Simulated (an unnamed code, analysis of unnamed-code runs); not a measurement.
# Bi_S in monolayer ZrS3: energy, spin and levels

Question: what does Bi_S cost in monolayer ZrS3, which spin state does it take, and where do its states lie against the vacuum level? Model: a cell of 72 host atoms with 1 S taken out and 1 Bi put in, with vacuum above and below.

Program: the unnamed code. Level of theory: plane-wave PAW DFT, PBE, LDA and PBEsol; supercells relaxed in a periodic cell with vacuum, the primitive cell and the final single points with the Coulomb interaction cut along the normal. Results are calculated unless marked as measured.

**1. Set-up**

The cell holds 72 atoms: 18 Zr, 53 S and 1 Bi. Cell: a = 15.579 Å, b = 10.954 Å, c = 39.000 Å, α = 90.0°, β = 90.0°, γ = 90.0°. It derives from ZrS3 (ZrS3 monolayer (from P2_1/m)), repeated 3×3×1. Vacuum lies along c. Nearest the centre at fractional (0.600, 0.500, 0.424): Bi39 at 0.00 Å, S60 at 2.08 Å, Zr65 at 2.62 Å, Zr57 at 2.62 Å, S36 at 3.11 Å, S46 at 3.44 Å, S38 at 3.44 Å, S37 at 3.60 Å.

Coordinates:

```xyz
72
Lattice="15.5793 0.0000 0.0000 0.0000 10.9538 0.0000 0.0000 0.0000 39.0000" Properties=species:S:1:pos:R:3
Zr   -0.0003    0.0000   18.1166
Zr    2.5962    1.8256   20.8834
S     1.5548    0.0000   22.4554
S     1.0410    1.8256   16.5446
S     5.1928    1.8256   19.9874
S     2.5961    0.0000   19.0126
S     4.1504    1.8256   16.5455
S     3.6385    0.0000   22.4545
Zr   -0.0003    3.6513   18.1166
Zr    2.5962    5.4769   20.8834
S     1.5548    3.6513   22.4554
S     1.0410    5.4769   16.5446
S     5.1928    5.4769   19.9874
S     2.5961    3.6513   19.0126
S     4.1504    5.4769   16.5455
S     3.6385    3.6513   22.4545
Zr   -0.0003    7.3025   18.1166
Zr    2.5962    9.1282   20.8834
S     1.5548    7.3025   22.4554
S     1.0410    9.1282   16.5446
S     5.1928    9.1282   19.9874
S     2.5961    7.3025   19.0126
S     4.1504    9.1282   16.5455
S     3.6385    7.3025   22.4545
Zr    5.1928    0.0000   18.1166
Zr    7.7893    1.8256   20.8834
S     6.7479    0.0000   22.4554
S     6.2341    1.8256   16.5446
S    10.3859    1.8256   19.9874
S     7.7892    0.0000   19.0126
S     9.3435    1.8256   16.5455
S     8.8316    0.0000   22.4545
Zr    5.1928    3.6513   18.1166
Zr    7.7893    5.4769   20.8834
S     6.7479    3.6513   22.4554
S     6.2341    5.4769   16.5446
S    10.3859    5.4769   19.9874
S     7.7892    3.6513   19.0126
Bi    9.3435    5.4769   16.5455
S     8.8316    3.6513   22.4545
Zr    5.1928    7.3025   18.1166
Zr    7.7893    9.1282   20.8834
S     6.7479    7.3025   22.4554
S     6.2341    9.1282   16.5446
S    10.3859    9.1282   19.9874
S     7.7892    7.3025   19.0126
S     9.3435    9.1282   16.5455
S     8.8316    7.3025   22.4545
Zr   10.3859    0.0000   18.1166
Zr   12.9824    1.8256   20.8834
S    11.9410    0.0000   22.4554
S    11.4273    1.8256   16.5446
S    15.5790    1.8256   19.9874
S    12.9823    0.0000   19.0126
S    14.5366    1.8256   16.5455
S    14.0247    0.0000   22.4545
Zr   10.3859    3.6513   18.1166
Zr   12.9824    5.4769   20.8834
S    11.9410    3.6513   22.4554
S    11.4273    5.4769   16.5446
S    15.5790    5.4769   19.9874
S    12.9823    3.6513   19.0126
S    14.5366    5.4769   16.5455
S    14.0247    3.6513   22.4545
Zr   10.3859    7.3025   18.1166
Zr   12.9824    9.1282   20.8834
S    11.9410    7.3025   22.4554
S    11.4273    9.1282   16.5446
S    15.5790    9.1282   19.9874
S    12.9823    7.3025   19.0126
S    14.5366    9.1282   16.5455
S    14.0247    7.3025   22.4545
```

The cell's shortest repeat is 11.0 Å.

**2. The perfect sheet**

One layer is cut from the bulk crystal and relaxed, atoms and in-plane cell, with the Coulomb interaction cut along the normal so that the layer doesn't feel its images.

File cell/input.yaml:

```yaml
crystal:
  lattice:
    - [5.178484, 0.0, 0.0]
    - [0.0, 3.651625, 0.0]
    - [0.0, 0.0, 29.912011]
  atoms:
    - { symbol: Zr, position: [0.0, 0.0, 0.453717] }
    - { symbol: Zr, position: [0.4998611, 0.5, 0.546283] }
    - { symbol: S, position: [0.3013018, 0.0, 0.5988234] }
    - { symbol: S, position: [0.1985593, 0.5, 0.4011766] }
    - { symbol: S, position: [0.9999533, 0.5, 0.516098] }
    - { symbol: S, position: [0.4999078, 0.0, 0.483902] }
    - { symbol: S, position: [0.8008459, 0.5, 0.4012626] }
    - { symbol: S, position: [0.6990152, 0.0, 0.5987374] }
  periodic: [true, true, false]
basis:
  ecutwfc: 420
  xc_grid: 2
hamiltonian:
  xc: pbe
kpoints:
  mp_grid: { grid: [7, 9, 1] }
scf:
  occupations: { method: fermi_dirac, width: 0.02 }
  max_iter: 100
relax:
  f_tol: 0.005
  max_steps: 60
  cell: {}
output:
  forces: true
checkpoint:
  write: "../cell.run"
  compress: false
  write_wavefunctions: false
  write_every: 100000
```

The run is started by

```bash
dft run input.yaml --threads 4 --pin off --max-ram 10362MiB --backend cpu --events-out ev --progress --plain --runs-dir out
```

Numbers of over 12 decimals in the logs are rounded to 6 here.

Output:

```text
[... repeated set-up lines and file paths are left out, and long positions are rounded to six places ...]
Warning: crystal.periodic: the lattice vector that does not repeat stood 0.000° off the slab's normal, 29.912 Å along it as the deck builds it. [...]
crystal.periodic: the lattice vector that does not repeat stood 0.000° off the slab's normal, 29.912 Å along it as the deck builds it. [...]
Engine: dft, aarch64-unknown-linux-gnu
Pseudopotentials: kind: paw
Pseudopotential: Zr, paw, valence charge 12, recommended cutoff 420 eV (normal), Zr.paw
Pseudopotential: S, paw, valence charge 6, recommended cutoff 420 eV (normal), S.paw
Functional definition: PBE
  parameter kappa = 0.804
  parameter beta = 0.066725
  exchange = pbe_x(kappa = kappa, mu = beta*pi^2/3)
  correlation = pbe_c(beta = beta)
Crystal: 8 atoms, lattice volume = 673.646 Å³
Basis set: ecut = 420 eV, 13131 PW (Γ), exchange–correlation on 72×50×480 points (8 copies of the dense FFT grid, shifted against one another)
Bands: 38, of which v1, the nominal top of the filled ones, is band 30 counted from 1 (29 counted from 0)
Symmetry: 4 space group operations
Space group: P21/m (ITA 11), of the structure as read, at distance tolerance 8.8e-5 Å
k-points: 20 of 63
Non-local potential: Zr, projectors of the file, l = 0: 3, l = 1: 2, l = 2: 2, l = 3: 2
Non-local potential: S, projectors of the file, l = 0: 2, l = 1: 2, l = 2: 2
PAW form: soft (Blöchl's): semilocal exchange-correlation on the pseudo side does not see the compensation charge
PAW one-centre angular grid: Zr, 590 points (default); XC on 64 Gauss nodes
PAW one-centre angular grid: S, 110 points (default); XC on 64 Gauss nodes
Initial density: superposition of atomic densities (neutral atoms: chi_scale 0, normalization atom), corrected by the library's trained network
Initial wavefunctions: pseudopotential atomic-orbital guess
Functional: x = pbe(κ = 0.804, μ = 0.219515), c = pbe(β = 0.066725)
SCF iter   1: F=—  HF=-13789.892826 eV  |F-HF|=—  |Δ(HF+E_count)|=         —  Δρ=2.29e-3  dr2=9.12e-2  ethr=1.77e-3  ⟨swp⟩=11.1  Hψ=4802  notcnv=0  defer=1
preconditioner: auto → Resta (q_TF=auto, 1.823 Å⁻¹)  ε∞=2.3  [insulator: Δε(μ)=1.191 eV  Ē_g=8.401 eV  σ=0.020 eV  W_gap=1.00  n_scr=64 (ndim 8)  ℏωp=9.5 eV  f_vac=0.727  D(μ)=0.00/eV (n_scr^D=0)  ε∞_Penn≈2.3  vacuum switching on, ρ_ref=5.1e-3 e/Å³]
SCF iter   2: F=—  HF=-13789.888596 eV  |F-HF|=—  |Δ(HF+E_count)|=   4.23e-3  Δρ=1.49e-3  dr2=3.72e-2  ethr=1.52e-4  ⟨swp⟩=4.6  Hψ=1873  notcnv=0  defer=51
SCF iter   3: F=—  HF=-13789.884727 eV  |F-HF|=—  |Δ(HF+E_count)|=   3.87e-3  Δρ=8.04e-4  dr2=3.40e-3  ethr=6.20e-5  ⟨swp⟩=2.9  Hψ=1166  notcnv=0  defer=51
[...]
relax step   5: F+E_penalty+E_count = -13789.89711294 eV  Δ(F+E_penalty+E_count) = -3.691e-5 eV  max|allowed force component| = 3.906e-3 eV/Å  Δτ_max = 0.0000 Å  P = -0.018 N/m  Ω = 675.481 Å³  fix = [c, alpha, beta]  reactions: c +0.000 N/m; beta +0.000 N/m/rad  stress off target by 3.40e-2 N/m on what of the cell is left free  SCF on the basis re-selected at this cell (its energy is not comparable with the rows above)  (6 SCF iters)
basis re-selected at this cell: Δ(F+E_penalty+E_count) = -3.691e-5 eV, ΔP = +0.000 N/m vs the last step (what re-selecting the basis moved, of the pressure what is left beyond the Pulay correction that the steps carried, after the strain that the cell walked [...]
SCF converged after 6 iterations
Free energy (F): -13789.897113 eV
Harris-Foulkes:  -13789.897113 eV  (|F-HF|=7.41e-9)
Internal energy: -13789.897113 eV  (E = F + TS)
E sigma→0 (E₀):  -13789.897113 eV
Fermi energy:    -5.429654 eV
--- Per-component energies (eV) ---
  E_band       = -1102.158012
  E_kinetic    = 1306.599133
  E_local      = -113034.828055  (includes V_loc(G=0)·N_el)
  E_nonlocal   = 327.695062
  E_hartree    = 55697.724881
  E_xc         = -907.654051
  E_vxc        = -908.533208  (∫ρ·V_xc dr)
  E_paw        = -9508.350501  (= ΣΔE_a)
  E_vpaw       = -188.541126  (= ΣTr[D̂ρ^β])
  E_aug_tail   = 0.000058  (compensation charges beyond the density's cutoff)
  E_ewald      = 52328.916360
  E_smearing   = -0.000000  (= −TS)
  E_closure    = -0.000000  (closes the sum)
  Σ components = -13789.897113   (vs F -13789.897113, Δ=0.00e0)
--- Forces (eV/Å), atoms counted from 1 ---
  atom   1  Zr    -0.00056787     0.00000000    -0.00232989
  atom   2  Zr     0.00056787     0.00000000     0.00232989
  atom   3  S      0.00285070     0.00000000     0.00321326
  atom   4  S     -0.00285070     0.00000000    -0.00321326
  atom   5  S     -0.00028132     0.00000000     0.00279281
  atom   6  S      0.00028132     0.00000000    -0.00279281
  atom   7  S      0.00336367     0.00000000    -0.00390604
  atom   8  S     -0.00336367     0.00000000     0.00390604
  max |Σ_I F_I| component: 4.34e-19 eV/Å
--- 2D stress c σ (N/m, compression-positive) ---
       -0.001742       0.000000      -0.000000
        0.000000      -0.034015       0.000000
       -0.000000       0.000000      -0.000000
  P = ½ c Tr σ = -0.0179 N/m
--- Relaxed structure (4 steps of the walk, 4 accepted, 1 SCFs on fresh bases) ---
  F+E_penalty+E_count = -13789.89711294 eV   max|allowed force component| = 3.906e-3 eV/Å   (the final SCF, on the basis selected at the relaxed cell)
  cell:  # Å, volume = 675.4815 Å³
    - [5.193106, 0.0, 0]
    - [0.0, 3.651264, 0.0]
    - [0, 0.0, 35.624027]
  atoms:
    - { symbol: Zr, position: [-6.726780066950599e-5, 0.0, 0.380995] }
    - { symbol: Zr, position: [0.499928, 0.500000, 0.458664] }
    - { symbol: S, position: [0.299396, 0.0, 0.502789] }
    - { symbol: S, position: [0.200465, 0.500000, 0.336869] }
    - { symbol: S, position: [0.999945, 0.500000, 0.433511] }
    - { symbol: S, position: [0.499916, 0.0, 0.406147] }
    - { symbol: S, position: [0.799218, 0.500000, 0.336895] }
    - { symbol: S, position: [0.700643, 0.0, 0.502763] }
```

Wall time 48 s (4 threads of Arm Neoverse V1, shared host); peak memory 1.3 GiB.

The in-plane vectors went from 5.178 and 3.652 Å, as in the bulk, to 5.193 and 3.651 Å; the layer is 5.91 Å thick between its outer atoms.

**3. Does the sheet stay flat and symmetric?**

The defect-free supercell is relaxed from atoms displaced by 0.08 Å at random. A buckling or a charge-density wave of the sheet itself would otherwise be counted to the defect.

File pristine.relax/input.yaml:

```yaml
crystal:
  lattice:
    - [15.5793189543, 0.0, 0.0]
    - [0.0, 10.9537917003, 0.0]
    - [0.0, 0.0, 18.0]
  atoms:
    - { symbol: Zr, position: [-2.24226e-05, 0.0, 0.4231423101] }
    - { symbol: Zr, position: [0.1666427893, 0.1666666667, 0.5768576899] }
    - { symbol: S, position: [0.0997985826, 0.0, 0.6641872322] }
    - { symbol: S, position: [0.0668217841, 0.1666666667, 0.3358127678] }
[... 62 atom lines left out ...]
    - { symbol: S, position: [0.7664652493, 0.6666666667, 0.6641872322] }
    - { symbol: S, position: [0.7334884507, 0.8333333333, 0.3358127678] }
    - { symbol: S, position: [0.9999816016, 0.8333333333, 0.5270783595] }
    - { symbol: S, position: [0.8333054317, 0.6666666667, 0.4729216405] }
    - { symbol: S, position: [0.9330728036, 0.8333333333, 0.3358638556] }
    - { symbol: S, position: [0.9002142297, 0.6666666667, 0.6641361444] }
basis:
  ecutwfc: 420
  xc_grid: 2
hamiltonian:
  xc: pbe
kpoints:
  mp_grid: { grid: [1, 1, 1] }
scf:
  occupations: { method: fermi_dirac, width: 0.01 }
  max_iter: 100
output:
  forces: true
relax:
  f_tol: 0.015
  max_steps: 100
  random_displacement: { amplitude: 0.08, seed: 3110 }
```

Output:

```text
[...]
Crystal: 72 atoms, lattice volume = 3071.747 Å³
Basis set: ecut = 420 eV, 60013 PW (Γ), exchange–correlation on 216×150×250 points (8 copies of the dense FFT grid, shifted against one another)
Bands: 342, of which v1, the nominal top of the filled ones, is band 270 counted from 1 (269 counted from 0)
Symmetry: 1 space group operations
k-points: 1
[...]
SCF iter   1: F=—  HF=-124106.157496 eV  |F-HF|=—  |Δ(HF+E_count)|=         —  Δρ=3.44e-3  dr2=9.17e-1  ethr=1.77e-3  ⟨swp⟩=9.0  Hψ=1498  notcnv=0  defer=52
[...]
SCF iter   8: F=-124106.077308 eV  HF=-124106.077309 eV  |F-HF|=9.20e-7  |Δ(HF+E_count)|=   3.33e-7  Δρ=5.09e-6  dr2=1.81e-6  ethr=1.04e-9  ⟨swp⟩=4.0  Hψ=1010  notcnv=0
SCF 1 converged in 8 iterations: F = -124106.077308 eV  dr2 = 1.81e-6
[...]
- { symbol: S, position: [0.233919, 0.000192, 0.663491] }
    - { symbol: Zr, position: [0.000127, 0.333510, 0.422794] }
    - { symbol: Zr, position: [0.166824, 0.500235, 0.576488] }
    - { symbol: S, position: [0.099859, 0.333612, 0.663545] }
    - { symbol: S, position: [0.067144, 0.500194, 0.335777] }
[...]
- { symbol: Zr, position: [0.000125, 0.666857, 0.422779] }
    - { symbol: Zr, position: [0.166839, 0.833569, 0.576491] }
[...]
- { symbol: Zr, position: [0.333505, 0.000248, 0.422774] }
    - { symbol: Zr, position: [0.500139, 0.166908, 0.576541] }
[...]
- { symbol: Zr, position: [0.666793, 0.333556, 0.422807] }
    - { symbol: Zr, position: [0.833479, 0.500214, 0.576490] }
[...]
- { symbol: Zr, position: [0.666797, 0.666895, 0.422797] }
    - { symbol: Zr, position: [0.833485, 0.833543, 0.576530] }
[...]
- { symbol: S, position: [1.000144, 0.833524, 0.526387] }
    - { symbol: S, position: [0.833478, 0.666897, 0.472912] }
    - { symbol: S, position: [0.933086, 0.833509, 0.335778] }
    - { symbol: S, position: [0.900505, 0.666765, 0.663521] }
[key lines of the parts left out:]
SCF converged after 7 iterations
Free energy (F): -124108.420123 eV
Fermi energy:    1.133551 eV
```

Run time: 1.8 min. Hardware: 4 threads; peak memory 3.1 GiB.

At the zone centre alone the symmetric supercell lies within 10 meV an atom of the primitive cell's dense mesh.

It ends 0.011 eV below the symmetric cell, so the symmetric sheet is kept as the host.

**4. Band edges against the vacuum level**

With the interaction cut along the normal, the potential far from the sheet is the zero of energy, so band edges and defect states of different cells share one scale, as long as a cell has no dipole along the normal.

File host/input.yaml:

```yaml
crystal:
  lattice:
    - [5.1931063181, 0.0, 0.0]
    - [0.0, 3.6512639001, 0.0]
    - [0.0, 0.0, 39.0]
  atoms:
    - { symbol: Zr, position: [-6.72678e-05, 0.0, 0.46452722] }
    - { symbol: Zr, position: [0.4999283678, 0.5, 0.53547278] }
    - { symbol: S, position: [0.2993957478, 0.0, 0.5757787226] }
    - { symbol: S, position: [0.2004653522, 0.5, 0.4242212774] }
    - { symbol: S, position: [0.9999448049, 0.5, 0.5124977044] }
    - { symbol: S, position: [0.4999162951, 0.0, 0.4875022956] }
    - { symbol: S, position: [0.7992184108, 0.5, 0.4242448564] }
    - { symbol: S, position: [0.7006426892, 0.0, 0.5757551436] }
  periodic: [true, true, false]
basis:
  ecutwfc: 420
  xc_grid: 2
hamiltonian:
  xc: pbe
kpoints:
  mp_grid: { grid: [3, 3, 1] }
  band_path: { path: [VBM, CBM], npoints: 1 }
scf:
  occupations: { method: fixed }
  max_iter: 100
output:
  forces: true
  eigenvalues: true
  write_potential: true
  volumetric_format: npy
```

Output:

```text
[...]
Crystal: 8 atoms, lattice volume = 739.495 Å³
Basis set: ecut = 420 eV, 14423 PW (Γ), exchange–correlation on 72×50×540 points (8 copies of the dense FFT grid, shifted against one another)
Bands: 38, of which v1, the nominal top of the filled ones, is band 30 counted from 1 (29 counted from 0)
Symmetry: 4 space group operations
[...]
k-points: 4 of 9
[...]
SCF iter   1: F=—  HF=-13789.827379 eV  |F-HF|=—  |Δ(HF+E_count)|=         —  Δρ=2.19e-3  dr2=8.60e-2  ethr=1.77e-3  ⟨swp⟩=6.5  Hψ=750  notcnv=0  defer=24
[...]
SCF iter   8: F=-13789.823292 eV  HF=-13789.823292 eV  |F-HF|=3.44e-8  |Δ(HF+E_count)|=   3.48e-7  Δρ=1.66e-6  dr2=1.37e-8  ethr=1.67e-10  ⟨swp⟩=27.2  Hψ=1791  notcnv=0
SCF 1 converged in 8 iterations: F = -13789.823292 eV  dr2 = 1.37e-8
[...]
NSCF: frozen V_eff on 16 k-points
[...]
WARN: The output density's exchange-correlation potential varies sharply where the density is thin. Do not read a vacuum level from v_tot or v_xc, or from such a field of the output density. [...]
SCF converged after 8 iterations
Free energy (F): -13789.823292 eV
[...]
Internal energy: -13789.823292 eV  (E = F + TS)
E sigma→0 (E₀):  -13789.823292 eV
Fermi energy:    -6.032839 eV
[...]
--- Forces (eV/Å), atoms counted from 1 ---
  atom   1  Zr    -0.00061926     0.00000000    -0.01198323
  atom   2  Zr     0.00061926     0.00000000     0.01198323
  atom   3  S     -0.07573725     0.00000000    -0.02871767
  atom   4  S      0.07573725     0.00000000     0.02871767
  atom   5  S     -0.00025407     0.00000000    -0.06347681
  atom   6  S      0.00025407     0.00000000     0.06347681
  atom   7  S     -0.07513472     0.00000000     0.02832447
  atom   8  S      0.07513472     0.00000000    -0.02832447
  max |Σ_I F_I| component: 1.73e-17 eV/Å
--- Band table (eV) ---
[...]
[... further k-points left out ...]
```

The job ended after 20 s (4 threads; peak memory 1.1 GiB; 77 s of CPU time).

The column dr2 measures how far the density is from self-consistency, as an energy; F and HF (Harris–Foulkes) agree once it is small.

The band edges were searched for over the zone, on the density of this mesh. The valence top lies 6.02 eV and the conduction bottom 4.84 eV below the vacuum level: a gap of 1.18 eV.

(Continued in part 2 of 3.)

[Logs are printed without paths, hosts, clocks, repeated set-up lines and the standing remarks that a program may print on its own settings, such as how far it seeks lower states.]

[Hosts, paths, dates, database ids (printed as entryN), source tags and the programs' standing remarks are cut or masked in the printed files.]

[Maps of the electrostatic potential energy from the unnamed code leave out the sawtooth potential of an applied field or a dipole correction, so their vacuum need not be flat.]
